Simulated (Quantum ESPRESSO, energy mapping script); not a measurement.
## NaNiO2: exchange couplings from total energies

How strongly do the moments of NaNiO2 couple under PBE+U (5 eV), QE, GBRV? The plan is to run several orders and fit a Heisenberg model.

Method: PBE with U = 5 eV on Ni d, ortho-atomic projectors; plane waves, U on orthogonalised atomic orbitals unless named otherwise, collinear spin, no spin–orbit coupling, in Quantum ESPRESSO 7.5.

This is a report of a sequence of runs, with most program output left out.

## 1. Starting point

It takes space group C2/m (No. 12, monoclinic). The conventional cell has a = 5.330 Å, b = 2.860 Å, c = 5.590 Å, α = 90.00°, β = 110.50°, γ = 90.00°. Nearest to Na lie 6 O at 2.29 to 2.34 Å. Ni has 6 O at 1.95 to 2.17 Å nearest. Nearest to O lie 3 Ni at 1.95 to 2.17 Å and 3 Na at 2.29 to 2.34 Å. Farther neighbours and most contacts between anions are not listed.

The U corrects the self-interaction that lets semilocal functionals spread d and f electrons too far. Its value here is typed, not computed. These runs use Quantum ESPRESSO.

## 2. Run 1 (parallel; cell A, 8 atoms)

Each cell gets its own parallel run on the same mesh, so that most of the mesh error cancels in the differences.

The potential files are GBRV's for PBE; pw.x takes the functional from them. The tables below number the atoms in the order of the source structure, while pw.in lists the atoms with a U first.

pw.in reads:

```
&control
  calculation = 'scf'
  prefix = 'pw'
  outdir = './tmp/'
  pseudo_dir = './pseudo/'
  verbosity = 'low'
/
&system
  ibrav = 0
  nat = 8
  ntyp = 3
  ecutwfc = 45
  ecutrho = 360
  nbnd = 55
  occupations = 'smearing'
  smearing = 'fd'
  degauss = 0.00367493
  nspin = 2
  starting_magnetization(1) = 0.1111
/
&electrons
  conv_thr = 2.0e-08
  electron_maxstep = 120
  mixing_beta = 0.3
  mixing_mode = 'plain'
/
ATOMIC_SPECIES
  Ni 58.6934 Ni.upf
  Na 22.9898 Na.upf
  O 15.9990 O.upf
CELL_PARAMETERS angstrom
  2.66500000 -1.43000000 0.00000000
  -2.66500000 -4.29000000 0.00000000
  -0.70734074 1.43000000 -5.23599754
ATOMIC_POSITIONS crystal
  Ni 0.00000000 0.00000000 0.00000000
  Ni 0.50000000 0.50000000 0.00000000
  Na 0.25000000 0.75000000 0.50000000
  Na 0.75000000 0.25000000 0.50000000
  O 0.62200000 0.86100000 0.20500000
  O 0.12200000 0.36100000 0.20500000
  O 0.87800000 0.63900000 0.79500000
  O 0.37800000 0.13900000 0.79500000
K_POINTS automatic
  7 4 4 0 0 0
HUBBARD {ortho-atomic}
U Ni-3d 5
```

The run is started by

```
> OMP_NUM_THREADS=1 mpirun -n 8 pw.x -nk 8 -in pw.in > pw.out
```

Run time: 97 s. Hardware: 8 MPI ranks of Arm Neoverse V1, shared host; peak memory 1.3 GiB.

Spin moment in the sphere by atom:

| atom | spin moment in the sphere (μB) |
| --- | --- |
| Na1 | 0.00 |
| Na2 | 0.00 |
| Ni3 | 1.03 |
| Ni4 | 1.03 |
| O5 | -0.03 |
| O6 | -0.03 |
| O7 | -0.03 |
| O8 | -0.03 |

The run ends ferromagnetic.

## 3. Compensated +− start in cell A (8 atoms)

This order reverses 2 of the 2 neighbours at 2.86 Å, 2 of the 4 neighbours at 3.02 Å and 2 of the 4 neighbours at 5.47 Å, counted for an average magnetic atom.

pw.in, as its differences from that of step 2:

```diff
@@ -10,6 +10,6 @@
   nat = 8
-  ntyp = 3
+  ntyp = 4
   ecutwfc = 45
   ecutrho = 360
-  nbnd = 55
+  nbnd = 52
   occupations = 'smearing'
@@ -19,2 +19,3 @@
   starting_magnetization(1) = 0.1111
+  starting_magnetization(2) = -0.1111
 /
@@ -27,3 +28,4 @@
 ATOMIC_SPECIES
-  Ni 58.6934 Ni.upf
+  Ni1 58.6934 Ni.upf
+  Ni2 58.6934 Ni.upf
   Na 22.9898 Na.upf
@@ -35,4 +37,4 @@
 ATOMIC_POSITIONS crystal
-  Ni 0.00000000 0.00000000 0.00000000
-  Ni 0.50000000 0.50000000 0.00000000
+  Ni1 0.00000000 0.00000000 0.00000000
+  Ni2 0.50000000 0.50000000 0.00000000
   Na 0.25000000 0.75000000 0.50000000
@@ -46,2 +48,3 @@
 HUBBARD {ortho-atomic}
-U Ni-3d 5
+U Ni1-3d 5
+U Ni2-3d 5
```

Run time: 1.7 min. Hardware: 8 MPI ranks; peak memory 1.3 GiB; 13 min of CPU time.

Spin moment in the sphere by atom:

| atom | spin moment in the sphere (μB) |
| --- | --- |
| Na1 | 0.00 |
| Na2 | 0.00 |
| Ni3 | 1.00 |
| Ni4 | -1.01 |
| O5 | 0.08 |
| O6 | -0.07 |
| O7 | -0.07 |
| O8 | 0.08 |

The run ends antiferromagnetic, 4.01 meV a magnetic atom above the parallel order of its cell, a difference that unlike orbital or electronic states can set, not exchange alone.

## 4. Order 3: parallel, cell B of 8 atoms

A new cell needs its own zero of energy.

This run holds the same structure in another cell (a 3.024 → 2.860 Å, b 5.050 → 5.330 Å, c 5.474 → 5.590 Å, α 98.8 → 110.5°, β 103.7 → 90.0°, γ 93.6 → 90.0°).

pw.in reads:

```
&control
  calculation = 'scf'
  prefix = 'pw'
  outdir = './tmp/'
  pseudo_dir = './pseudo/'
  verbosity = 'low'
/
&system
  ibrav = 0
  nat = 8
  ntyp = 3
  ecutwfc = 45
  ecutrho = 360
  nbnd = 55
  occupations = 'smearing'
  smearing = 'fd'
  degauss = 0.00367493
  nspin = 2
  starting_magnetization(1) = 0.1111
/
&electrons
  conv_thr = 2.0e-08
  electron_maxstep = 120
  mixing_beta = 0.3
  mixing_mode = 'plain'
/
ATOMIC_SPECIES
  Ni 58.6934 Ni.upf
  Na 22.9898 Na.upf
  O 15.9990 O.upf
CELL_PARAMETERS angstrom
  0.00000000 -2.86000000 0.00000000
  5.33000000 0.00000000 0.00000000
  -1.95765926 0.00000000 5.23599754
ATOMIC_POSITIONS crystal
  Ni 0.00000000 0.00000000 0.00000000
  Ni 0.50000000 0.50000000 0.00000000
  Na 0.00000000 0.50000000 0.50000000
  Na 0.50000000 0.00000000 0.50000000
  O 0.00000000 0.27800000 0.79500000
  O 0.50000000 0.77800000 0.79500000
  O 0.00000000 0.72200000 0.20500000
  O 0.50000000 0.22200000 0.20500000
K_POINTS automatic
  7 4 4 0 0 0
HUBBARD {ortho-atomic}
U Ni-3d 5
```

Elapsed: 70 s, on 8 MPI ranks; peak memory 1.2 GiB; 9.2 min of CPU time.

The run ends ferromagnetic. For each magnetic atom its energy differs from the parallel run of the first cell by 0.28 meV, an error that one common reference would have brought in.

## 5. Run 4 (compensated +−; cell B, 8 atoms)

This order reverses 0 of the 2 neighbours at 2.86 Å, 4 of the 4 neighbours at 3.02 Å and 4 of the 4 neighbours at 5.47 Å, counted for an average magnetic atom.

pw.in, as its differences from that of step 4:

```diff
@@ -10,6 +10,6 @@
   nat = 8
-  ntyp = 3
+  ntyp = 4
   ecutwfc = 45
   ecutrho = 360
-  nbnd = 55
+  nbnd = 52
   occupations = 'smearing'
@@ -19,2 +19,3 @@
   starting_magnetization(1) = 0.1111
+  starting_magnetization(2) = -0.1111
 /
@@ -27,3 +28,4 @@
 ATOMIC_SPECIES
-  Ni 58.6934 Ni.upf
+  Ni1 58.6934 Ni.upf
+  Ni2 58.6934 Ni.upf
   Na 22.9898 Na.upf
@@ -35,4 +37,4 @@
 ATOMIC_POSITIONS crystal
-  Ni 0.00000000 0.00000000 0.00000000
-  Ni 0.50000000 0.50000000 0.00000000
+  Ni1 0.00000000 0.00000000 0.00000000
+  Ni2 0.50000000 0.50000000 0.00000000
   Na 0.00000000 0.50000000 0.50000000
@@ -46,2 +48,3 @@
 HUBBARD {ortho-atomic}
-U Ni-3d 5
+U Ni1-3d 5
+U Ni2-3d 5
```

Elapsed: 66 s, on 8 MPI ranks; peak memory 1.2 GiB; 8.8 min of CPU time.

The run ends antiferromagnetic, 3.35 meV a magnetic atom below the parallel order of its cell, a difference that unlike orbital or electronic states can set, not exchange alone.

## 6. Order 5: parallel, cell C of 8 atoms

The parallel order again, as the reference for this cell.

This run holds the same structure in another cell (b 5.330 → 3.024 Å, c 5.590 → 10.567 Å, α 110.5 → 96.8°, γ 90.0 → 118.2°).

pw.in reads:

```
&control
  calculation = 'scf'
  prefix = 'pw'
  outdir = './tmp/'
  pseudo_dir = './pseudo/'
  verbosity = 'low'
/
&system
  ibrav = 0
  nat = 8
  ntyp = 3
  ecutwfc = 45
  ecutrho = 360
  nbnd = 55
  occupations = 'smearing'
  smearing = 'fd'
  degauss = 0.00367493
  nspin = 2
  starting_magnetization(1) = 0.1111
/
&electrons
  conv_thr = 2.0e-08
  electron_maxstep = 120
  mixing_beta = 0.3
  mixing_mode = 'plain'
/
ATOMIC_SPECIES
  Ni 58.6934 Ni.upf
  Na 22.9898 Na.upf
  O 15.9990 O.upf
CELL_PARAMETERS angstrom
  0.00000000 2.86000000 0.00000000
  2.66500000 -1.43000000 0.00000000
  -1.41468148 0.00000000 -10.47199508
ATOMIC_POSITIONS crystal
  Ni 0.50000000 0.00000000 0.50000000
  Ni 0.00000000 0.00000000 0.00000000
  Na 0.75000000 0.50000000 0.25000000
  Na 0.25000000 0.50000000 0.75000000
  O 0.38050000 0.76100000 0.10250000
  O 0.88050000 0.76100000 0.60250000
  O 0.11950000 0.23900000 0.39750000
  O 0.61950000 0.23900000 0.89750000
K_POINTS automatic
  8 8 2 0 0 0
HUBBARD {ortho-atomic}
U Ni-3d 5
```

Run time: 80 s. Hardware: 8 MPI ranks; peak memory 1.2 GiB; 11 min of CPU time.

The run ends ferromagnetic. For each magnetic atom its energy differs from the parallel run of the first cell by 0.25 meV, an error that one common reference would have brought in.

## 7. Order 6: compensated +−, cell C of 8 atoms

This order reverses 0 of the 2 neighbours at 2.86 Å, 0 of the 4 neighbours at 3.02 Å and 4 of the 4 neighbours at 5.47 Å, counted for an average magnetic atom.

pw.in, as its differences from that of step 6:

```diff
@@ -10,6 +10,6 @@
   nat = 8
-  ntyp = 3
+  ntyp = 4
   ecutwfc = 45
   ecutrho = 360
-  nbnd = 55
+  nbnd = 52
   occupations = 'smearing'
@@ -19,2 +19,3 @@
   starting_magnetization(1) = 0.1111
+  starting_magnetization(2) = -0.1111
 /
@@ -27,3 +28,4 @@
 ATOMIC_SPECIES
-  Ni 58.6934 Ni.upf
+  Ni1 58.6934 Ni.upf
+  Ni2 58.6934 Ni.upf
   Na 22.9898 Na.upf
@@ -35,4 +37,4 @@
 ATOMIC_POSITIONS crystal
-  Ni 0.50000000 0.00000000 0.50000000
-  Ni 0.00000000 0.00000000 0.00000000
+  Ni1 0.50000000 0.00000000 0.50000000
+  Ni2 0.00000000 0.00000000 0.00000000
   Na 0.75000000 0.50000000 0.25000000
@@ -46,2 +48,3 @@
 HUBBARD {ortho-atomic}
-U Ni-3d 5
+U Ni1-3d 5
+U Ni2-3d 5
```

Run time: 79 s. Hardware: 8 MPI ranks; peak memory 1.2 GiB; 10 min of CPU time.

The run ends antiferromagnetic, 0.90 meV a magnetic atom above the parallel order of its cell, a difference that unlike orbital or electronic states can set, not exchange alone.

## 8. Parallel start in cell D (8 atoms)

This run holds the same structure in another cell (a 2.860 → 3.024 Å, b 3.024 → 5.050 Å, c 10.567 → 5.474 Å, α 96.8 → 106.9°, β 90.0 → 90.6°, γ 118.2 → 93.6°).

pw.in reads:

```
&control
  calculation = 'scf'
  prefix = 'pw'
  outdir = './tmp/'
  pseudo_dir = './pseudo/'
  verbosity = 'low'
/
&system
  ibrav = 0
  nat = 8
  ntyp = 3
  ecutwfc = 45
  ecutrho = 360
  nbnd = 55
  occupations = 'smearing'
  smearing = 'fd'
  degauss = 0.00367493
  nspin = 2
  starting_magnetization(1) = 0.1111
/
&electrons
  conv_thr = 2.0e-08
  electron_maxstep = 120
  mixing_beta = 0.3
  mixing_mode = 'plain'
/
ATOMIC_SPECIES
  Ni 58.6934 Ni.upf
  Na 22.9898 Na.upf
  O 15.9990 O.upf
CELL_PARAMETERS angstrom
  -2.66500000 1.43000000 0.00000000
  2.66500000 4.29000000 0.00000000
  -0.70734074 -1.43000000 -5.23599754
ATOMIC_POSITIONS crystal
  Ni 0.50000000 0.50000000 0.00000000
  Ni 0.00000000 0.00000000 0.00000000
  Na 0.00000000 0.50000000 0.50000000
  Na 0.50000000 0.00000000 0.50000000
  O 0.48050000 0.24150000 0.20500000
  O 0.98050000 0.74150000 0.20500000
  O 0.51950000 0.75850000 0.79500000
  O 0.01950000 0.25850000 0.79500000
K_POINTS automatic
  7 5 4 0 0 0
HUBBARD {ortho-atomic}
U Ni-3d 5
```

Run time: 1.9 min. Hardware: 8 MPI ranks; peak memory 1.3 GiB; 15 min of CPU time.

The run ends ferromagnetic. For each magnetic atom its energy differs from the parallel run of the first cell by 0.17 meV, an error that one common reference would have brought in.

## 9. Run 8 (compensated +−; cell D, 8 atoms)

pw.in, as its differences from that of step 8:

```diff
@@ -10,6 +10,6 @@
   nat = 8
-  ntyp = 3
+  ntyp = 4
   ecutwfc = 45
   ecutrho = 360
-  nbnd = 55
+  nbnd = 52
   occupations = 'smearing'
@@ -19,2 +19,3 @@
   starting_magnetization(1) = 0.1111
+  starting_magnetization(2) = -0.1111
 /
@@ -27,3 +28,4 @@
 ATOMIC_SPECIES
-  Ni 58.6934 Ni.upf
+  Ni1 58.6934 Ni.upf
+  Ni2 58.6934 Ni.upf
   Na 22.9898 Na.upf
@@ -35,4 +37,4 @@
 ATOMIC_POSITIONS crystal
-  Ni 0.50000000 0.50000000 0.00000000
-  Ni 0.00000000 0.00000000 0.00000000
+  Ni1 0.50000000 0.50000000 0.00000000
+  Ni2 0.00000000 0.00000000 0.00000000
   Na 0.00000000 0.50000000 0.50000000
@@ -46,2 +48,3 @@
 HUBBARD {ortho-atomic}
-U Ni-3d 5
+U Ni1-3d 5
+U Ni2-3d 5
```

Elapsed: 1.9 min, on 8 MPI ranks; peak memory 1.3 GiB; 15 min of CPU time.

The run ends antiferromagnetic, 2.97 meV a magnetic atom above the parallel order of its cell, a difference that unlike orbital or electronic states can set, not exchange alone.

## 10. Mapping onto a Heisenberg model

Each energy difference is a sum of couplings weighted by the pairs that the order reverses. A few near shells are fitted to the differences by least squares. Energies are those extrapolated to zero occupation width, not the free energies F.

The orders that converged (zero: parallel moments in the same cell):

| order | atoms | energy (meV a magnetic atom) | moments (μB) | moments kept as typed | opposed neighbours at 2.86, 3.02, 5.47 Å |
| --- | --- | --- | --- | --- | --- |
| parallel in cell A | 8 | 0.00 | 1.03 | yes | 0, 0, 0 |
| compensated +− in cell A | 8 | 4.01 | 1.00 | yes | 2, 2, 2 |
| parallel in cell B | 8 | 0.00 | 1.03 | yes | 0, 0, 0 |
| compensated +− in cell B | 8 | -3.35 | 1.04 | yes | 0, 4, 4 |
| parallel in cell C | 8 | 0.00 | 1.03 | yes | 0, 0, 0 |
| compensated +− in cell C | 8 | 0.90 | 1.02 | yes | 0, 0, 4 |
| parallel in cell D | 8 | 0.00 | 1.03 | yes | 0, 0, 0 |
| compensated +− in cell D | 8 | 2.97 | 1.01 | yes | 2, 2, 2 |

The Heisenberg fit (each pair counts twice, positive J is ferromagnetic):

| pair | distance (Å) | neighbours | J (meV) |
| --- | --- | --- | --- |
| Ni–Ni | 2.86 | 2 | 1.29 |
| Ni–Ni | 3.02 | 4 | -0.531 |
| Ni–Ni | 5.47 | 4 | 0.112 |

## 11. Outcome

```json
{
 "couplings": "not to be trusted"
}
```

In words: The warning signs here (open shells started apart) can come from unlike orbital states, and these open shells were not started from one set of occupation matrices, so the fitted couplings are not taken as the crystal's.

[Logs and program files are shortened in this print: banners, set-up blocks, solver, clock and traceback lines can be left out without a mark of their own.]

[Logs are printed without paths, hosts, clocks, repeated set-up lines and the standing remarks that a program may print on its own settings, such as how far it seeks lower states.]

[Hosts, paths, dates, database ids (printed as entryN), source tags and the programs' standing remarks are cut or masked in the printed files.]

[Where a cell is said to come from a database of computed structures, the database is the Materials Project.]
